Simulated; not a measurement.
## SiO2 (Ima2): a band-gap study from LDA to G0W0 at the band limit

Aim: a best estimate of the quasiparticle gap of SiO2 (Ima2), with each correction and its cost laid out.

Calculated with an electronic-structure code; density functionals, hybrids, G0W0, plane waves, PAW.

## 1. The starting structure

It takes space group Ima2 (No. 46, orthorhombic). Conventional cell: a = 10.217 Å, b = 7.958 Å, c = 4.957 Å, α = 90.00°, β = 90.00°, γ = 90.00°. Nearest to Si lie 4 O at 1.61 to 1.62 Å. Nearest to O lie 2 Si at 1.62 Å. Nearest to O lie 2 Si at 1.61 Å. Farther neighbours and most contacts between anions are not listed.

The cell and positions come from the Crystallography Open Database and are kept as given unless a step says otherwise.

## 2. LDA bands

Levels along a band path, at the cheap level, show where the edges lie and whether the meshes to come will hold them.

This step: DFT, LDA, plane waves, PAW; PAW set soft_1.

input.yaml

```yaml
crystal:
  lattice:
    - [-5.1085, 3.97895, 2.47825]
    - [5.1085, -3.97895, 2.47825]
    - [5.1085, 3.97895, -2.47825]
  atoms:
    - { symbol: Si, position: [0.8566, 0.60183, 0.45843] }
    - { symbol: Si, position: [0.1434, 0.39817, 0.54157] }
    - { symbol: Si, position: [0.8566, 0.89817, 0.75477] }
    - { symbol: Si, position: [0.1434, 0.10183, 0.24523] }
    - { symbol: O, position: [0.87536, 0.7641, 0.26992] }
    - { symbol: O, position: [0.49418, 0.60544, 0.73008] }
    - { symbol: O, position: [0.87536, 0.10544, 0.61126] }
    - { symbol: O, position: [0.49418, 0.2641, 0.38874] }
    - { symbol: O, position: [0.9661, 0.79157, 0.67453] }
    - { symbol: O, position: [0.11704, 0.29157, 0.32547] }
    - { symbol: O, position: [0.09431, 0.59431, 0.5] }
    - { symbol: O, position: [0.09431, 0.09431, 0.0] }
kpoints:
  mp_grid: { grid: [6, 6, 6] }
  band_path:
    path:
      - [[0.0, 0.0, 0.0], [0.5, -0.5, -0.5], [0.59833332, -0.59833332, -0.40166668]]
      - [[0.40166668, -0.40166668, 0.40166668], [0.0, 0.0, 0.0], [-0.30883604, -0.30883604, 0.30883604]]
      - [[0.30883604, -0.69116396, -0.30883604], [0.5, -0.5, -0.5]]
      - [[0.0, 0.0, 0.0], [0.0, -0.5, 0.0], [0.25, -0.75, 0.25], [0.0, -0.5, 0.5], [0.0, 0.0, 0.0], [0.5, -0.5, 0.0], [0.25, -0.75, 0.25]]
    npoints: 10
hamiltonian:
  xc: lda
  pseudopotentials: { kind: paw, paw: { folder: soft_1 }, xc_functional: pbe }
scf:
  occupations: { method: fermi_dirac, width: 0.02 }
  n_extra_bands: 8
output:
  eigenvalues: true
  forces: true
  stress: true
  write_density: true
  write_potential: true
  elf: true
  volumetric_format: npy
```

Started as:

```sh
$ dft run input.yaml --threads 3 --pin off --max-ram 92160MiB --backend cuda --events-out ev --progress --plain --runs-dir out --devices 1 --max-vram 13GiB
```

Numbers of over 12 decimals in the logs are rounded to 6 here.

The log of the run:

```text
scf.n_extra_bands = 8 over 32 filled bands (N_el = 64.0): the run solves 40 bands
GPUs: using 1 of 1 available (devices: 1).
Engine: dft, x86_64-unknown-linux-gnu
Pseudopotentials: kind: paw
Pseudopotential: Si, paw, valence charge 4, recommended cutoff 420 eV (normal), soft_1/Si.paw
Pseudopotential: O, paw, valence charge 6, recommended cutoff 420 eV (normal), soft_1/O.paw
Functional definition: SPW92
  exchange = slater_x
  correlation = pw_c
device memory: the entry about to start is reckoned to put 4.8 GiB on a device that reports 41.2 GiB free (of which the cap on the GPU budget leaves the run 13.0 GiB)
GPU FFT provider: cuFFT
GPU libraries: cuBLAS 13.8.2, cuFFT 12.4.0, cuSOLVER 12.3.4
Crystal: 12 atoms, lattice volume = 201.496 Å³
Basis set: ecut = 420 eV, 3965 PW (Γ)
Bands: 40, of which v1, the nominal top of the filled ones, is band 32 counted from 1 (31 counted from 0)
Symmetry: 4 space group operations
Space group: Ima2 (ITA 46), of the structure as read, at distance tolerance 5.9e-5 Å
k-points: 46 of 216 (time reversal used)
Non-local potential: Si, projectors of the file, l = 0: 2, l = 1: 2, l = 2: 1
Non-local potential: O, projectors of the file, l = 0: 2, l = 1: 2, l = 2: 1
PAW form: soft (Blöchl's): semilocal exchange-correlation on the pseudo side does not see the compensation charge
PAW frozen core: Si, regenerated for the run's functional, and the local potential with it (the file was generated under x = pbe(κ = 0.804, μ = 0.219515), c = pbe(β = 0.066725))
PAW frozen core: O, regenerated for the run's functional, and the local potential with it (the file was generated under x = pbe(κ = 0.804, μ = 0.219515), c = pbe(β = 0.066725))
PAW one-centre angular grid: Si, 110 points (default); XC on 64 Gauss nodes
PAW one-centre angular grid: O, 110 points (default); XC on 64 Gauss nodes
Initial density: superposition of atomic densities (chi_scale 0.1, normalization cell, long waves kept (reshape's long-wave potential 0.04 eV rms))
Initial wavefunctions: pseudopotential atomic-orbital guess
GPU buffer pool allocated for 110592 grid points (all kernels)
GPU transforms: local potential and band sums: pruned to the plane-wave sphere, on 48×48×48
Functional: x = slater, c = lda
SCF iter   1: F=—  HF=-6896.837674 eV  |F-HF|=—  |Δ(HF+E_count)|=         —  Δρ=1.08e-1  dr2=2.11e1  ethr=3.10e-3  ⟨swp⟩=8.5  Hψ=10050  notcnv=0
preconditioner: auto → Resta (q_TF=auto, 2.254 Å⁻¹)  ε∞=2.5  [insulator: Δε(μ)=7.283 eV  Ē_g=17.043 eV  σ=0.020 eV  W_gap=1.00  n_scr=44 (ndim 8)  ℏωp=20.9 eV  f_vac=0.247  D(μ)=0.00/eV (n_scr^D=0)  ε∞_Penn≈2.5]
SCF iter   2: F=—  HF=-6890.902711 eV  |F-HF|=—  |Δ(HF+E_count)|=    5.93e0  Δρ=3.88e-2  dr2=1.25e0  ethr=3.10e-3  ⟨swp⟩=4.1  Hψ=5538  notcnv=0  defer=103
SCF iter   3: F=—  HF=-6890.623168 eV  |F-HF|=—  |Δ(HF+E_count)|=   2.80e-1  Δρ=1.73e-2  dr2=3.69e-1  ethr=1.95e-3  ⟨swp⟩=3.2  Hψ=3129  notcnv=0  defer=103
SCF iter   4: F=—  HF=-6890.538425 eV  |F-HF|=—  |Δ(HF+E_count)|=   8.47e-2  Δρ=1.37e-3  dr2=5.33e-3  ethr=5.77e-4  ⟨swp⟩=4.3  Hψ=3729  notcnv=0  defer=103
SCF iter   5: F=—  HF=-6890.542610 eV  |F-HF|=—  |Δ(HF+E_count)|=   4.19e-3  Δρ=1.08e-3  dr2=2.02e-3  ethr=8.33e-6  ⟨swp⟩=3.2  Hψ=3557  notcnv=0  defer=104
SCF iter   6: F=—  HF=-6890.542812 eV  |F-HF|=—  |Δ(HF+E_count)|=   2.02e-4  Δρ=3.79e-4  dr2=3.02e-4  ethr=3.16e-6  ⟨swp⟩=2.2  Hψ=3277  notcnv=0  defer=104
SCF iter   7: F=—  HF=-6890.543100 eV  |F-HF|=—  |Δ(HF+E_count)|=   2.88e-4  Δρ=6.71e-5  dr2=1.82e-5  ethr=4.72e-7  ⟨swp⟩=2.3  Hψ=3007  notcnv=0  defer=104
SCF iter   8: F=—  HF=-6890.543403 eV  |F-HF|=—  |Δ(HF+E_count)|=   3.03e-4  Δρ=2.02e-5  dr2=9.34e-7  ethr=2.85e-8  ⟨swp⟩=2.1  Hψ=2976  notcnv=0  defer=104
SCF iter   9: F=—  HF=-6890.543407 eV  |F-HF|=—  |Δ(HF+E_count)|=   3.08e-6  Δρ=2.05e-5  dr2=6.36e-7  ethr=1.56e-10  ⟨swp⟩=21.7  Hψ=21025  notcnv=0
SCF iter  10: F=-6890.543407 eV  HF=-6890.543407 eV  |F-HF|=3.15e-8  |Δ(HF+E_count)|=   3.54e-8  Δρ=2.01e-6  dr2=9.63e-9  ethr=1.56e-10  ⟨swp⟩=9.9  Hψ=15410  notcnv=0
SCF 1 converged in 10 iterations: F = -6890.543407 eV  dr2 = 9.63e-9
[...]
device memory: the entry about to start is reckoned to put 3.9 GiB on a device that reports 37.5 GiB free (of which the cap on the GPU budget leaves the run 13.0 GiB)
NSCF: frozen V_eff on 114 k-points
SCF converged after 10 iterations
Free energy (F): -6890.543407 eV
Harris-Foulkes:  -6890.543407 eV  (|F-HF|=3.15e-8)
Internal energy: -6890.543407 eV  (E = F + TS)
E sigma→0 (E₀):  -6890.543407 eV
Fermi energy:    2.435342 eV
--- Per-component energies (eV) ---
  E_band       = -459.171598
  E_kinetic    = 1543.939014
  E_local      = -5680.254018  (includes V_loc(G=0)·N_el)
  E_nonlocal   = 527.872718
  E_hartree    = 2222.405232
  E_xc         = -789.609186
  E_vxc        = -919.859247  (∫ρ·V_xc dr)
  E_paw        = -3163.715791  (= ΣΔE_a)
  E_vpaw       = -375.687015  (= ΣTr[D̂ρ^β])
  E_aug_tail   = 0.006818  (compensation charges beyond the density's cutoff)
  E_ewald      = -1552.300889
  E_core_change = 1.112695  (= ΣΔE_core)
  E_smearing   = -0.000000  (= −TS)
  E_closure    = -0.000000  (closes the sum)
  Σ components = -6890.543407   (vs F -6890.543407, Δ=0.00e0)
--- Forces (eV/Å), atoms counted from 1 ---
  atom   1  Si    -0.13721164     0.09687398    -0.01410207
  atom   2  Si     0.13721164    -0.09687398    -0.01410207
  atom   3  Si     0.13721164     0.09687398    -0.01410207
  atom   4  Si    -0.13721164    -0.09687398    -0.01410207
  atom   5  O      0.03378806     0.21585563     0.22599975
  atom   6  O     -0.03378806    -0.21585563     0.22599975
  atom   7  O     -0.03378806     0.21585563     0.22599975
  atom   8  O      0.03378806    -0.21585563     0.22599975
  atom   9  O      0.00000000    -0.07744397     0.01312299
  atom  10  O      0.00000000     0.07744397     0.01312299
  atom  11  O      0.00000000     0.00000000    -0.43692601
  atom  12  O      0.00000000     0.00000000    -0.43692601
  max |Σ_I F_I| component: 1.53e-5 eV/Å
--- Stress (GPa, compression-positive) ---
       -2.148060       0.000000       0.000000
        0.000000      -1.628555       0.000000
        0.000000       0.000000      -2.763780
  P = ⅓ Tr σ = -2.1801 GPa (-21.801 kbar)
--- Band table (eV; the first three rows and the last of 46) ---
  k-point 0: bands = [... 28 lower, -1.2637, -1.1095, -0.8447, -0.6832, 5.2285, 8.6747, 8.6932, 8.7502, ... 4 higher]
  k-point 1: bands = [... 28 lower, -1.2838, -1.0652, -0.8357, -0.6516, 5.3989, 8.1898, 8.7117, 8.7173, ... 4 higher]
  k-point 2: bands = [... 28 lower, -1.2336, -1.0426, -0.7749, -0.6030, 5.8522, 7.4440, 8.6156, 8.7068, ... 4 higher]
  k-point 45: bands = [... 28 lower, -1.3955, -0.9810, -0.5105, -0.4875, 7.0862, 7.1689, 7.8615, 8.0395, ... 4 higher]
```

Wall time 18 s (1 × NVIDIA H100 80GB HBM3 (shared by 6 runs) with 3 threads of AMD EPYC 7R13 (Zen 3), shared host); peak memory 1.1 GiB.

The column dr2 measures how far the density is from self-consistency, as an energy; F and HF (Harris–Foulkes) agree once it is small.

This step gave:

```yaml
pressure: -2.180 GPa
filled_bands: 32
gap: 5.628 eV
valence_top_at: S
conduction_bottom_at: Γ
least_direct_gap: 5.912 eV
```

The gap is indirect, with the least direct gap 0.28 eV higher.

The electronic bands at the labelled points (eV, zero at the top of the highest nominally filled band):

```
     point  band 29  band 30  band 31  band 32  band 33  band 34  band 35  band 36
         Γ    -0.86    -0.71    -0.45    -0.28     5.63     9.07     9.09     9.15
   halfway    -0.96    -0.62    -0.24    -0.19     6.20     8.49     8.76     9.09
         X    -1.00    -0.58    -0.11    -0.09     7.49     7.57     8.26     8.44
   halfway    -0.96    -0.59    -0.14    -0.08     7.51     7.55     8.06     8.65
        U2    -0.89    -0.61    -0.19    -0.08     7.43     7.59     7.89     8.89
jump to Y0    -0.89    -0.61    -0.19    -0.08     7.43     7.59     7.89     8.89
   halfway    -0.80    -0.58    -0.52    -0.19     6.21     8.33     8.34     9.05
         Γ    -0.86    -0.71    -0.45    -0.28     5.63     9.07     9.09     9.15
   halfway    -0.85    -0.73    -0.53    -0.15     6.53     8.92     8.94     8.97
        Λ0    -0.94    -0.89    -0.24    -0.06     8.16     8.28     8.36     8.74
jump to G2    -0.94    -0.89    -0.24    -0.06     8.16     8.28     8.36     8.74
   halfway    -0.98    -0.72    -0.14    -0.07     7.75     7.77     8.38     8.39
         X    -1.00    -0.58    -0.11    -0.09     7.49     7.57     8.26     8.44
 jump to Γ    -0.86    -0.71    -0.45    -0.28     5.63     9.07     9.09     9.15
   halfway    -0.89    -0.77    -0.41    -0.17     6.38     8.82     8.91     9.12
         R    -0.90    -0.90    -0.17    -0.17     7.98     7.98     8.86     8.86
   halfway    -0.91    -0.91    -0.17    -0.17     8.09     8.09     8.80     8.80
         W    -0.91    -0.91    -0.17    -0.17     8.26     8.26     8.67     8.67
   halfway    -0.94    -0.84    -0.35    -0.04     7.98     8.52     8.59     8.78
         S    -0.93    -0.78    -0.47     0.00     7.87     8.50     8.70     8.80
   halfway    -0.88    -0.68    -0.57    -0.14     6.44     8.65     8.84     9.00
         Γ    -0.86    -0.71    -0.45    -0.28     5.63     9.07     9.09     9.15
   halfway    -0.88    -0.64    -0.41    -0.23     6.00     8.22     9.06     9.12
         T    -0.72    -0.71    -0.32    -0.19     6.69     7.31     8.99     9.09
   halfway    -0.90    -0.81    -0.26    -0.16     7.22     7.62     8.91     9.10
         W    -0.91    -0.91    -0.17    -0.17     8.26     8.26     8.67     8.67
```

Valence density in the ab plane of the conventional cell at fractional z = 0.000, with atoms of Si within 0.2 Å of it. It is the smooth field of the valence electrons, not physical close to the nuclei.

Values in e/Å³, 12 rows by 16 columns, each cell a mean:
```
1.6 0.5 0.5 3.1 4.2 0.8 0.4 1.4 1.4 0.3 0.1 0.2 0.3 0.1 0.2 1.1
0.4 0.2 0.5 1.9 2.4 0.7 0.2 0.3 0.2 0.1 0.0 0.0 0.0 0.0 0.0 0.2
0.2 0.4 0.3 0.2 0.2 0.3 0.3 0.3 0.1 0.0 0.0 0.0 0.0 0.0 0.0 0.0
0.2 0.4 0.2 0.1 0.0 0.1 0.4 0.3 0.1 0.0 0.0 0.0 0.0 0.0 0.0 0.0
0.1 0.2 0.1 0.0 0.0 0.1 0.2 0.1 0.0 0.0 0.0 0.0 0.0 0.0 0.0 0.0
0.0 0.0 0.0 0.0 0.0 0.0 0.0 0.0 0.0 0.0 0.0 0.0 0.0 0.0 0.0 0.0
0.0 0.0 0.0 0.0 0.0 0.0 0.0 0.0 0.0 0.0 0.0 0.0 0.0 0.0 0.0 0.0
0.0 0.0 0.0 0.0 0.0 0.0 0.0 0.0 0.1 0.2 0.1 0.0 0.0 0.1 0.2 0.2
0.1 0.0 0.0 0.0 0.0 0.0 0.0 0.0 0.2 0.5 0.2 0.1 0.1 0.2 0.4 0.3
0.1 0.0 0.0 0.0 0.0 0.0 0.0 0.1 0.2 0.3 0.3 0.4 0.4 0.3 0.3 0.2
0.4 0.1 0.0 0.0 0.0 0.0 0.1 0.3 0.5 0.2 0.5 2.7 3.6 0.9 0.2 0.5
1.9 0.4 0.1 0.4 0.5 0.2 0.2 1.4 2.0 0.6 0.4 2.4 3.2 0.6 0.4 1.6
```
Columns run along a (10.2 Å), rows up along b (8.0 Å), edges of the conventional cell, whose origin can differ from the input's. Atoms in or near the plane, at fractional coordinates: Si at (0.40, 0.86), Si at (0.60, 0.14), Si at (0.10, 0.86), Si at (0.90, 0.14).

ELF in the ab plane of the conventional cell at fractional z = 0.000, with atoms of Si within 0.2 Å of it. It is the smooth field of the valence electrons, not physical close to the nuclei.

Ten even steps from '0' (0.00) to '9' (0.83), each cell a mean:
```
99734898984389998512699621589
98525986895258987400366301478
64225998994234654200122000245
21223688862221211000000000011
23332345432333200000000000000
35653111113565310000000000001
46764100024676410000000000002
46764100024676410000000000001
24553100013554200000000000000
01221000001221000000000000000
00000000000000000000000000000
00000000000000000110000001100
00000000000000023431000013432
20000000000000246652000035664
31000000000001357753100136775
20000000000001246652100135664
10000000000000134532222224543
10000000000000122213576531221
33100001000013332326999962323
76410034300146775238977983257
98620367630268998437977973489
99732699962379999525999952699
```
Columns run along a (10.2 Å), rows up along b (8.0 Å), edges of the conventional cell, whose origin can differ from the input's. Atoms in or near the plane, at fractional coordinates: Si at (0.40, 0.86), Si at (0.60, 0.14), Si at (0.10, 0.86), Si at (0.90, 0.14).

## 3. r2SCAN

r2SCAN sits between gradient functionals and hybrids in what it does to gaps, at little more than semilocal cost.

This step: DFT, r2SCAN, plane waves, PAW; PAW set soft_1.

input.yaml

```yaml
crystal:
  lattice:
    - [-5.1085, 3.97895, 2.47825]
    - [5.1085, -3.97895, 2.47825]
    - [5.1085, 3.97895, -2.47825]
  atoms:
    - { symbol: Si, position: [0.8566, 0.60183, 0.45843] }
    - { symbol: Si, position: [0.1434, 0.39817, 0.54157] }
    - { symbol: Si, position: [0.8566, 0.89817, 0.75477] }
    - { symbol: Si, position: [0.1434, 0.10183, 0.24523] }
    - { symbol: O, position: [0.87536, 0.7641, 0.26992] }
    - { symbol: O, position: [0.49418, 0.60544, 0.73008] }
    - { symbol: O, position: [0.87536, 0.10544, 0.61126] }
    - { symbol: O, position: [0.49418, 0.2641, 0.38874] }
    - { symbol: O, position: [0.9661, 0.79157, 0.67453] }
    - { symbol: O, position: [0.11704, 0.29157, 0.32547] }
    - { symbol: O, position: [0.09431, 0.59431, 0.5] }
    - { symbol: O, position: [0.09431, 0.09431, 0.0] }
kpoints:
  mp_grid: { grid: [6, 6, 6] }
  band_path:
    path:
      - [0.0, 0.0, 0.0]
      - [0.5, -0.5, -0.5]
      - [0.59833332, -0.59833332, -0.40166668]
      - [0.40166668, -0.40166668, 0.40166668]
      - [-0.30883604, -0.30883604, 0.30883604]
      - [0.30883604, -0.69116396, -0.30883604]
      - [0.0, -0.5, 0.0]
      - [0.25, -0.75, 0.25]
      - [0.0, -0.5, 0.5]
    npoints: 1
hamiltonian:
  xc: r2scan
  pseudopotentials: { kind: paw, paw: { folder: soft_1 } }
scf:
  occupations: { method: fixed }
  n_extra_bands: 8
output:
  eigenvalues: true
  forces: true
  stress: true
```

The log of the run:

```text
[...]
GPUs: using 1 of 1 available (devices: 1).
[...]
GPU FFT provider: cuFFT
GPU libraries: cuBLAS 13.8.2, cuFFT 12.4.0, cuSOLVER 12.3.4
Crystal: 12 atoms, lattice volume = 201.496 Å³
Basis set: ecut = 500 eV, 5089 PW (Γ), exchange–correlation on 216×216×216 points (64 copies of the dense FFT grid, shifted against one another)
[...]
k-point 0: bands = [... 28 lower, -1.3917, -1.2227, -0.9681, -0.8040, 5.9503, 9.5036, 9.5356, 9.7106, ... 4 higher]
  k-point 1: bands = [... 28 lower, -1.4117, -1.1835, -0.9565, -0.7722, 6.1240, 8.9741, 9.6061, 9.6694, ... 4 higher]
  k-point 2: bands = [... 28 lower, -1.3547, -1.1671, -0.8915, -0.7230, 6.5947, 8.1800, 9.5881, 9.7056, ... 4 higher]
  k-point 45: bands = [... 28 lower, -1.5136, -1.1133, -0.6304, -0.6074, 7.9076, 7.9379, 8.5514, 8.9167, ... 4 higher]
[key lines of the parts left out:]
SCF converged after 9 iterations
Free energy (F): -7120.081534 eV
Fermi energy:    -0.523392 eV
P = ⅓ Tr σ = -0.8822 GPa (-8.822 kbar)
```

The job ended after 17 s (1 × NVIDIA H100 80GB HBM3 (shared by 6 runs) with 3 threads; peak memory 1.4 GiB).

This step gave:

```yaml
pressure: -0.8822 GPa
gap: 6.474 eV
valence_top_at: k = (0.000, -0.500, 0.500)
conduction_bottom_at: Γ
least_direct_gap: 6.754 eV
```

The gap stands +0.85 eV against LDA.

## 4. HSE06

HSE06 mixes in a quarter of exact exchange at short range. Exchange couples all pairs of k points, which makes a full band path dear, so levels are read on the mesh and at chosen points.

This step: DFT, HSE06, plane waves, PAW; PAW set soft_1.

Edit input.yaml of step 3 so:

```diff
@@ -19,3 +19,3 @@
 kpoints:
-  mp_grid: { grid: [6, 6, 6] }
+  mp_grid: { grid: [4, 4, 4] }
   band_path:
@@ -33,3 +33,3 @@
 hamiltonian:
-  xc: r2scan
+  xc: hse06
   pseudopotentials: { kind: paw, paw: { folder: soft_1 } }
@@ -40,3 +40 @@
   eigenvalues: true
-  forces: true
-  stress: true
```

The log of the run:

```text
[...]
GPUs: using 1 of 1 available (devices: 1).
[...]
davidson cushion auto → on  (no smearing: the cushion is to keep the highest requested band from converging to the state above it; pin scf.eigensolver.cushion to override)
[...]
GPU FFT provider: cuFFT
GPU libraries: cuBLAS 13.8.2, cuFFT 12.4.0, cuSOLVER 12.3.4
Crystal: 12 atoms, lattice volume = 201.496 Å³
Basis set: ecut = 420 eV, 3965 PW (Γ)
[...]
Fermi energy:    -1.402902 eV
[...]
--- Band table (eV; the first three rows and the last of 18) ---
  k-point 0: bands = [... 28 lower, -2.3168, -2.1216, -1.8589, -1.6947, 6.0874, 9.5754, 9.7470, 9.9151, ... 4 higher]
  k-point 1: bands = [... 28 lower, -2.3261, -2.0597, -1.8218, -1.6328, 6.4732, 8.6974, 9.8160, 9.8766, ... 4 higher]
  k-point 2: bands = [... 28 lower, -2.1492, -2.1373, -1.7240, -1.5927, 7.3184, 7.6095, 9.7586, 9.9313, ... 4 higher]
  k-point 17: bands = [... 28 lower, -2.4243, -2.0088, -1.5132, -1.4887, 8.0197, 8.1351, 8.7148, 9.0886, ... 4 higher]
[key lines of the parts left out:]
Free energy (F): -7097.551498 eV
```

Wall time 70 s (1 × NVIDIA H100 80GB HBM3 (shared by 6 runs) with 3 threads); peak memory 1.7 GiB; 95 s of CPU time.

This step gave:

- gap: 7.490 eV
- valence top at: k = (0.000, -0.500, 0.500)
- conduction bottom at: Γ
- least direct gap: 7.782 eV

The gap stands +1.86 eV against LDA.

## 5. PBE0

PBE0 keeps its quarter of exact exchange at all distances, which suits crystals with ε∞ near 4 best.

This step: DFT, PBE0, plane waves, PAW; PAW set soft_1.

Edit input.yaml of step 4 so:

```diff
@@ -33,3 +33,3 @@
 hamiltonian:
-  xc: hse06
+  xc: pbe0
   pseudopotentials: { kind: paw, paw: { folder: soft_1 } }
```

The log of the run:

```text
[...]
GPUs: using 1 of 1 available (devices: 1).
[...]
GPU FFT provider: cuFFT
GPU libraries: cuBLAS 13.8.2, cuFFT 12.4.0, cuSOLVER 12.3.4
Crystal: 12 atoms, lattice volume = 201.496 Å³
Basis set: ecut = 420 eV, 3965 PW (Γ)
Bands: 40, of which v1, the nominal top of the filled ones, is band 32 counted from 1 (31 counted from 0)
Symmetry: 4 space group operations
[...]
k-points: 18 of 64 (time reversal used)
[...]
Fermi energy:    -1.808756 eV
[...]
--- Band table (eV; the first three rows and the last of 18) ---
  k-point 0: bands = [... 28 lower, -2.7265, -2.5312, -2.2653, -2.1029, 6.4468, 9.9408, 10.1147, 10.2968, ... 4 higher]
  k-point 1: bands = [... 28 lower, -2.7363, -2.4678, -2.2290, -2.0406, 6.8349, 9.0651, 10.1928, 10.2483, ... 4 higher]
  k-point 2: bands = [... 28 lower, -2.5581, -2.5457, -2.1309, -2.0002, 7.6859, 7.9728, 10.1356, 10.3110, ... 4 higher]
  k-point 17: bands = [... 28 lower, -2.8337, -2.4160, -1.9204, -1.8949, 8.3810, 8.5105, 9.0825, 9.4652, ... 4 higher]
[key lines of the parts left out:]
Free energy (F): -7098.955456 eV
```

It took 49 s on 1 × NVIDIA H100 80GB HBM3 (shared by 6 runs) with 3 threads; peak memory 1.7 GiB; 77 s of CPU time.

This step gave:

```
gap                  : 8.256 eV
valence top at       : k = (0.000, -0.500, 0.500)
conduction bottom at : Γ
least direct gap     : 8.550 eV
```

The gap stands +2.63 eV against LDA.

(Part 1 of 3 ends here.)

[Paths, hosts, dates, memory and timing lines, banners, echoed tables and standing remarks are left out of the program output.]

[Logs are printed without paths, hosts, clocks, repeated set-up lines and the standing remarks that a program may print on its own settings, such as how far it seeks lower states.]

[Runs of the session that timed out or met a known fault of the program may be left out.]

[Cells called generated may have been cut or substituted from an entry of the Crystallography Open Database or the Materials Project.]

[Hosts, paths, dates, database ids (printed as entryN), source tags and the programs' standing remarks are cut or masked in the printed files.]
